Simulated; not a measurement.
# NaGaSi2O6 (C2/c): the host for defect calculations, part 2 of 4

Aim: the runs on the perfect crystal NaGaSi2O6 (C2/c) that a defect calculation needs first.

Plane-wave PAW DFT, PBEsol; relaxation of the host's cell and atoms; PAW set soft_1 (the session's first sound run).

So far: Starting point; Host cell relaxation.

## Step 3: Dielectric tensors of the host

The response to a uniform electric field gives the electronic dielectric tensor.

This step: plane-wave PAW DFPT, PBEsol; dielectric tensors, Born charges and zone-centre modes of the host; PAW set soft_1.

eps/input.yaml reads:

```yaml
crystal:
  lattice:
    - [4.7994392925, -4.358968134, 0.0080731487]
    - [4.7994392925, 4.358968134, 0.0080731487]
    - [-1.6181330362, 0.0, 5.0356413106]
  atoms:
    - { symbol: Na, position: [0.3001833713, 0.6998166287, 0.25] }
    - { symbol: Na, position: [0.6998166287, 0.3001833713, 0.75] }
    - { symbol: Ga, position: [0.9021128386, 0.0978871614, 0.25] }
    - { symbol: Ga, position: [0.0978871614, 0.9021128386, 0.75] }
    - { symbol: Si, position: [0.1991791802, 0.3822888168, 0.7304271986] }
    - { symbol: Si, position: [0.8008208198, 0.6177111832, 0.2695728014] }
    - { symbol: Si, position: [0.6177111832, 0.8008208198, 0.7695728014] }
    - { symbol: Si, position: [0.3822888168, 0.1991791802, 0.2304271986] }
    - { symbol: O, position: [0.6368127716, 0.6568295987, 0.9936656717] }
    - { symbol: O, position: [0.3431704013, 0.3631872284, 0.5063343283] }
    - { symbol: O, position: [0.3631872284, 0.3431704013, 0.0063343283] }
    - { symbol: O, position: [0.6568295987, 0.6368127716, 0.4936656717] }
    - { symbol: O, position: [0.3817026506, 0.9016666629, 0.6975623884] }
    - { symbol: O, position: [0.0983333371, 0.6182973494, 0.8024376116] }
    - { symbol: O, position: [0.6182973494, 0.0983333371, 0.3024376116] }
    - { symbol: O, position: [0.9016666629, 0.3817026506, 0.1975623884] }
    - { symbol: O, position: [0.9674506137, 0.8101023123, 0.3664139532] }
    - { symbol: O, position: [0.1898976877, 0.0325493863, 0.1335860468] }
    - { symbol: O, position: [0.0325493863, 0.1898976877, 0.6335860468] }
    - { symbol: O, position: [0.8101023123, 0.9674506137, 0.8664139532] }
basis:
  ecutwfc: 420
hamiltonian:
  xc: pbesol
  pseudopotentials: { kind: paw, paw: { folder: soft_1 }, xc_functional: pbe }
kpoints:
  mp_grid: { grid: [4, 4, 5] }
scf:
  occupations: { method: fixed }
  max_iter: 100
phonons:
  method: dfpt
  dielectric: true
  rigid_motions: translations
```

Command:

```sh
> dft run input.yaml --threads 4 --pin off --max-ram 15073MiB --backend cpu --events-out ev --progress --plain --runs-dir out
```

Numbers of over 12 decimals in the logs are rounded to 6 here.

Output:

```text
[...]
Crystal: 20 atoms, lattice volume = 210.811 Å³
Basis set: ecut = 420 eV, 4121 PW (Γ), exchange–correlation on 90×90×72 points (8 copies of the dense FFT grid, shifted against one another)
Bands: 86, of which v1, the nominal top of the filled ones, is band 66 counted from 1 (65 counted from 0)
Symmetry: 4 space group operations
k-points: 42 of 80 (irreducible under 1 space group operation, time reversal used)
[...]
SCF iter   1: F=—  HF=-19681.908068 eV  |F-HF|=—  |Δ(HF+E_count)|=         —  Δρ=1.17e-1  dr2=2.22e1  ethr=3.10e-3  ⟨swp⟩=5.0  Hψ=12994  notcnv=0  defer=756
[...]
SCF iter  14: F=-19674.045269 eV  HF=-19674.045269 eV  |F-HF|=0.00e0  |Δ(HF+E_count)|=  4.37e-11  Δρ=1.95e-7  dr2=6.54e-11  ethr=1.00e-12  ⟨swp⟩=16.8  Hψ=27968  notcnv=0
SCF 1 converged in 14 iterations: F = -19674.045269 eV  dr2 = 6.54e-11
[...]
NSCF: frozen V_eff on 7 k-points
DFPT response loops at Γ: preconditioner auto → Resta (q_TF=auto, 2.524 Å⁻¹)  ε∞=3.7 (no band partly filled); β = 1.00, the filter's whole step (`scf.mixing.beta` (0.50) is not read by the response loops at its default; [...]
SCF converged after 14 iterations
Free energy (F): -19674.045269 eV
[...]
Internal energy: -19674.045269 eV  (E = F + TS)
E sigma→0 (E₀):  -19674.045269 eV
Fermi energy:    5.601788 eV
[...]
--- Band table (eV; the first three rows and the last of 42) ---
[...]
[... further k-points left out ...]
--- Phonons (Γ-DFPT): 18 representative perturbations + reference, on 42 of 80 k-points (Σ response iterations 80) ---
  k mesh reduced under 1 symmetry operation, with k and −k counted as one. Each operation leaves every solved perturbation unchanged. A smaller set is not considered because the run solves the response to a homogeneous field
  ASR residual: 2.021e-4 → 0.000e0 eV/Å²; symmetrization residual: 5.798e-6 eV/Å²
  ASR residual per site (eV/Å²): 2.02e-4 2.02e-4 1.18e-4 1.18e-4 3.88e-5 3.88e-5 3.88e-5 3.88e-5 9.84e-5 9.84e-5 9.84e-5 9.84e-5 6.61e-5 6.61e-5 6.61e-5 6.61e-5 1.21e-4 1.21e-4 1.21e-4 1.21e-4
  Γ frequencies (cm⁻¹): 0.00 0.00 0.00 114.41 127.61 129.14 148.17 161.36 166.16 178.10 180.62 185.84 194.98 206.63 218.51 227.43 239.95 243.40 259.71 261.37 273.33 274.26 287.32 306.51 311.21 331.10 337.93 353.86 354.74 358.57 364.00 371.09 378.11 383.86 [...]
  ε∞ (high-frequency dielectric tensor):
        3.091113     0.000000     0.013463
        0.000000     3.091931     0.000000
        0.013463     0.000000     3.115552
  ε⁰ (static dielectric tensor: ions relaxed, cell fixed):
        8.286834     0.000000    -0.265306
        0.000000     7.971504     0.000000
       -0.265306     0.000000     8.093829
  ε⁰ − ε∞ (ionic part):
        5.195721     0.000000    -0.278769
        0.000000     4.879574     0.000000
       -0.278769     0.000000     4.978278
  softest optical mode at Γ: 114.41 cm⁻¹; the repairs (sum rule, projections) moved no ω² at Γ by more than (2.92 cm⁻¹)²
  Born effective charges Z* (e; rows j = field, columns β = displacement):
    site 0:
         1.12142    0.00000    0.00545
         0.00000    1.10560   -0.00000
         0.00737    0.00000    1.11959
    site 1:
         1.12142    0.00000    0.00545
         0.00000    1.10560   -0.00000
         0.00737    0.00000    1.11959
    site 2:
         3.43158    0.00000    0.02736
         0.00000    3.30621   -0.00000
         0.01782    0.00000    3.17347
    site 3:
         3.43158    0.00000    0.02736
         0.00000    3.30621   -0.00000
         0.01782    0.00000    3.17347
    site 4:
         3.14723    0.49985    0.00819
         0.20381    3.36046    0.10493
         0.01150   -0.02718    3.48918
    site 5:
         3.14723    0.49985    0.00819
         0.20381    3.36046    0.10493
         0.01150   -0.02718    3.48918
    site 6:
         3.14723   -0.49985    0.00819
        -0.20381    3.36046   -0.10493
         0.01150    0.02718    3.48918
    site 7:
         3.14723   -0.49985    0.00819
        -0.20381    3.36046   -0.10493
         0.01150    0.02718    3.48918
    site 8:
        -1.47919   -0.24775    0.29409
        -0.22234   -1.67814    0.69296
         0.26084    0.75824   -2.32372
    site 9:
        -1.47919    0.24775    0.29409
         0.22234   -1.67814   -0.69296
         0.26084   -0.75824   -2.32372
    site 10:
        -1.47919   -0.24775    0.29409
[...]
site 11:
[...]
site 12:
[...]
site 13:
[...]
site 14:
[...]
site 15:
[...]
site 16:
[...]
site 17:
[...]
site 18:
[...]
site 19:
[...]
Z* charge neutrality: 6.533e-5 e pre-enforcement
  k-mesh period / interband length: 26.4 Å / 1.28 Å = 20.63 at k = (0.0000, 0.0000, 0.0000), direct gap 4.502 eV — 14 or more, which is no proof of convergence
  optical modes at Γ without the LO–TO term, one row a degenerate level:
      ω (cm⁻¹)  modes    IR ((D/Å)²/amu)
[...]
optical modes at Γ + LO–TO along q̂ = [1.0000, 0.0000, 0.0000]:
      ω (cm⁻¹)  modes    IR ((D/Å)²/amu)
[...]
optical modes at Γ + LO–TO along q̂ = [0.0000, 1.0000, 0.0000]:
      ω (cm⁻¹)  modes    IR ((D/Å)²/amu)
[...]
optical modes at Γ + LO–TO along q̂ = [0.0000, 0.0000, 1.0000]:
      ω (cm⁻¹)  modes    IR ((D/Å)²/amu)
[...]
819.03      1             3.2131
        848.62      1             0.0000
        863.13      1            57.8268
        947.23      1             0.0000
        947.68      1             0.0000
        987.12      1             0.0000
        998.90      1            22.9849
       1001.85      1            30.4553
       1006.30      1             0.0000
       1022.77      1            37.3288
       1031.31      1             0.0000
       1075.51      1            80.9616
```

The job ended after 15 min (4 threads of Arm Neoverse V1, shared host; peak memory 3.3 GiB).

In the SCF lines HF is the Harris–Foulkes energy and dr2 the Hartree energy of the density residual, in eV; the loop may stop once dr2 is under the threshold and the program's other checks hold. Hψ counts applications of the Hamiltonian.

Electronic dielectric tensor:

```
3.09 0.00 0.01
0.00 3.09 0.00
0.01 0.00 3.12
```

Static dielectric tensor:

```
 8.29  0.00 -0.27
 0.00  7.97  0.00
-0.27  0.00  8.09
```

The principal values of the electronic dielectric tensor are 3.09, 3.09 and 3.12. The principal values of the static dielectric tensor are 7.91, 7.97 and 8.47.

## Step 4: Primitive cell on a dense mesh

A dense mesh gives the host's converged energy, against which the supercell's sampling is tested.

This step: plane-wave PAW DFT, PBEsol; single point of the host's primitive cell on a dense mesh; PAW set soft_1.

dense/input.yaml, as its differences from eps/input.yaml of step 3:

```diff
@@ -28,2 +28,3 @@
   ecutwfc: 420
+  xc_grid: 2
 hamiltonian:
@@ -32,9 +33,5 @@
 kpoints:
-  mp_grid: { grid: [4, 4, 5] }
+  mp_grid: { grid: [5, 5, 6] }
 scf:
-  occupations: { method: fixed }
-  max_iter: 100
-phonons:
-  method: dfpt
-  dielectric: true
-  rigid_motions: translations
+  occupations: { method: fermi_dirac, width: 0.01 }
+  max_iter: 80
```

Output:

```text
[...]
Crystal: 20 atoms, lattice volume = 210.811 Å³
Basis set: ecut = 420 eV, 4121 PW (Γ), exchange–correlation on 90×90×72 points (8 copies of the dense FFT grid, shifted against one another)
Bands: 86, of which v1, the nominal top of the filled ones, is band 66 counted from 1 (65 counted from 0)
Symmetry: 4 space group operations
[...]
k-points: 48 of 150
[...]
SCF iter   1: F=—  HF=-19681.907852 eV  |F-HF|=—  |Δ(HF+E_count)|=         —  Δρ=1.17e-1  dr2=2.23e1  ethr=3.10e-3  ⟨swp⟩=6.0  Hψ=17764  notcnv=0  defer=93
[...]
SCF iter  10: F=-19674.045203 eV  HF=-19674.045203 eV  |F-HF|=3.57e-8  |Δ(HF+E_count)|=   3.94e-8  Δρ=6.70e-6  dr2=6.89e-8  ethr=1.60e-10  ⟨swp⟩=2.0  Hψ=10321  notcnv=0
SCF 1 converged in 10 iterations: F = -19674.045203 eV  dr2 = 6.89e-8
[...]
SCF converged after 10 iterations
Free energy (F): -19674.045203 eV
[...]
Internal energy: -19674.045203 eV  (E = F + TS)
E sigma→0 (E₀):  -19674.045203 eV
Fermi energy:    7.802356 eV
[...]
```

Run time: 18 s. Hardware: 4 threads; peak memory 1.1 GiB; 70 s of CPU time.

## Step 5: Self-consistent run

This step: plane-wave PAW DFT, PBEsol; single point of the defect-free supercell, a test of its k-points; PAW set soft_1.

System of this step: NaGaSi2O6 (C2/c). It takes space group C2/c (No. 15, monoclinic). The conventional cell has a = 9.599 Å, b = 8.718 Å, c = 5.289 Å, α = 90.00°, β = 107.72°, γ = 90.00°. Na has 8 O at 2.38 to 2.78 Å nearest. Ga has 6 O at 1.92 to 2.07 Å nearest. Nearest to Si lie 4 O at 1.60 to 1.66 Å. O has 2 Si at 1.64 to 1.66 Å and 2 Na at 2.43 to 2.78 Å nearest. Nearest to O lie 1 Si at 1.60 Å and 1 Ga at 1.92 Å and 1 Na at 2.40 Å. Nearest to O lie 1 Si at 1.65 Å and 2 Ga at 1.99 to 2.07 Å and 1 Na at 2.38 Å. Farther neighbours and most contacts between anions are not listed.

pristine.sampling/input.yaml reads:

```yaml
crystal:
  lattice:
    - [4.7994392925, -4.358968134, 0.0080731487]
    - [4.7994392925, 4.358968134, 0.0080731487]
    - [-3.2362660724, 0.0, 10.0712826212]
  atoms:
    - { symbol: Na, position: [0.3001833713, 0.6998166287, 0.125] }
    - { symbol: Na, position: [0.6998166287, 0.3001833713, 0.375] }
    - { symbol: Ga, position: [0.9021128386, 0.0978871614, 0.125] }
    - { symbol: Ga, position: [0.0978871614, 0.9021128386, 0.375] }
    - { symbol: Si, position: [0.1991791802, 0.3822888168, 0.3652135993] }
    - { symbol: Si, position: [0.8008208198, 0.6177111832, 0.1347864007] }
    - { symbol: Si, position: [0.6177111832, 0.8008208198, 0.3847864007] }
    - { symbol: Si, position: [0.3822888168, 0.1991791802, 0.1152135993] }
    - { symbol: O, position: [0.6368127716, 0.6568295987, 0.4968328358] }
    - { symbol: O, position: [0.3431704013, 0.3631872284, 0.2531671642] }
    - { symbol: O, position: [0.3631872284, 0.3431704013, 0.0031671642] }
    - { symbol: O, position: [0.6568295987, 0.6368127716, 0.2468328358] }
    - { symbol: O, position: [0.3817026506, 0.9016666629, 0.3487811942] }
    - { symbol: O, position: [0.0983333371, 0.6182973494, 0.4012188058] }
    - { symbol: O, position: [0.6182973494, 0.0983333371, 0.1512188058] }
    - { symbol: O, position: [0.9016666629, 0.3817026506, 0.0987811942] }
    - { symbol: O, position: [0.9674506137, 0.8101023123, 0.1832069766] }
    - { symbol: O, position: [0.1898976877, 0.0325493863, 0.0667930234] }
    - { symbol: O, position: [0.0325493863, 0.1898976877, 0.3167930234] }
    - { symbol: O, position: [0.8101023123, 0.9674506137, 0.4332069766] }
    - { symbol: Na, position: [0.3001833713, 0.6998166287, 0.625] }
    - { symbol: Na, position: [0.6998166287, 0.3001833713, 0.875] }
    - { symbol: Ga, position: [0.9021128386, 0.0978871614, 0.625] }
    - { symbol: Ga, position: [0.0978871614, 0.9021128386, 0.875] }
    - { symbol: Si, position: [0.1991791802, 0.3822888168, 0.8652135993] }
    - { symbol: Si, position: [0.8008208198, 0.6177111832, 0.6347864007] }
    - { symbol: Si, position: [0.6177111832, 0.8008208198, 0.8847864007] }
    - { symbol: Si, position: [0.3822888168, 0.1991791802, 0.6152135993] }
    - { symbol: O, position: [0.6368127716, 0.6568295987, 0.9968328358] }
    - { symbol: O, position: [0.3431704013, 0.3631872284, 0.7531671642] }
    - { symbol: O, position: [0.3631872284, 0.3431704013, 0.5031671642] }
    - { symbol: O, position: [0.6568295987, 0.6368127716, 0.7468328358] }
    - { symbol: O, position: [0.3817026506, 0.9016666629, 0.8487811942] }
    - { symbol: O, position: [0.0983333371, 0.6182973494, 0.9012188058] }
    - { symbol: O, position: [0.6182973494, 0.0983333371, 0.6512188058] }
    - { symbol: O, position: [0.9016666629, 0.3817026506, 0.5987811942] }
    - { symbol: O, position: [0.9674506137, 0.8101023123, 0.6832069766] }
    - { symbol: O, position: [0.1898976877, 0.0325493863, 0.5667930234] }
    - { symbol: O, position: [0.0325493863, 0.1898976877, 0.8167930234] }
    - { symbol: O, position: [0.8101023123, 0.9674506137, 0.9332069766] }
basis:
  ecutwfc: 420
  xc_grid: 2
hamiltonian:
  xc: pbesol
  pseudopotentials: { kind: paw, paw: { folder: soft_1 }, xc_functional: pbe }
kpoints:
  mp_grid: { grid: [1, 1, 1] }
scf:
  occupations: { method: fermi_dirac, width: 0.01 }
  max_iter: 80
```

Output:

```text
[...]
Crystal: 40 atoms, lattice volume = 421.622 Å³
Basis set: ecut = 420 eV, 8229 PW (Γ), exchange–correlation on 90×90×144 points (8 copies of the dense FFT grid, shifted against one another)
Bands: 172, of which v1, the nominal top of the filled ones, is band 132 counted from 1 (131 counted from 0)
Symmetry: 8 space group operations
[...]
k-points: 1
[...]
SCF iter   1: F=—  HF=-39363.547409 eV  |F-HF|=—  |Δ(HF+E_count)|=         —  Δρ=1.18e-1  dr2=4.48e1  ethr=3.10e-3  ⟨swp⟩=6.0  Hψ=747  notcnv=0  defer=5
[...]
SCF iter  10: F=-39347.756531 eV  HF=-39347.756531 eV  |F-HF|=8.09e-8  |Δ(HF+E_count)|=   3.43e-7  Δρ=6.42e-6  dr2=1.18e-7  ethr=1.60e-10  ⟨swp⟩=3.0  Hψ=397  notcnv=0
SCF 1 converged in 10 iterations: F = -39347.756531 eV  dr2 = 1.18e-7
[...]
SCF converged after 10 iterations
Free energy (F): -39347.756531 eV
[...]
Internal energy: -39347.756531 eV  (E = F + TS)
E sigma→0 (E₀):  -39347.756531 eV
Fermi energy:    7.759561 eV
[...]
```

Elapsed: 2.1 s, on 4 threads; peak memory 0.55 GiB.

This step gave:

| Item | Value |
| --- | --- |
| energy over dense mesh | 0.008347 eV/atom |

(Part 2 of 4 ends here.)

[Logs are printed without paths, hosts, clocks, repeated set-up lines and the standing remarks that a program may print on its own settings, such as how far it seeks lower states.]

[Hosts, paths, dates, database ids (printed as entryN), source tags and the programs' standing remarks are cut or masked in the printed files.]

[Runs of the host that timed out are not shown.]

[For some hosts the program warned that the k-mesh of the response run may be too coarse for force constants and the static dielectric constant; such warnings are not always shown.]
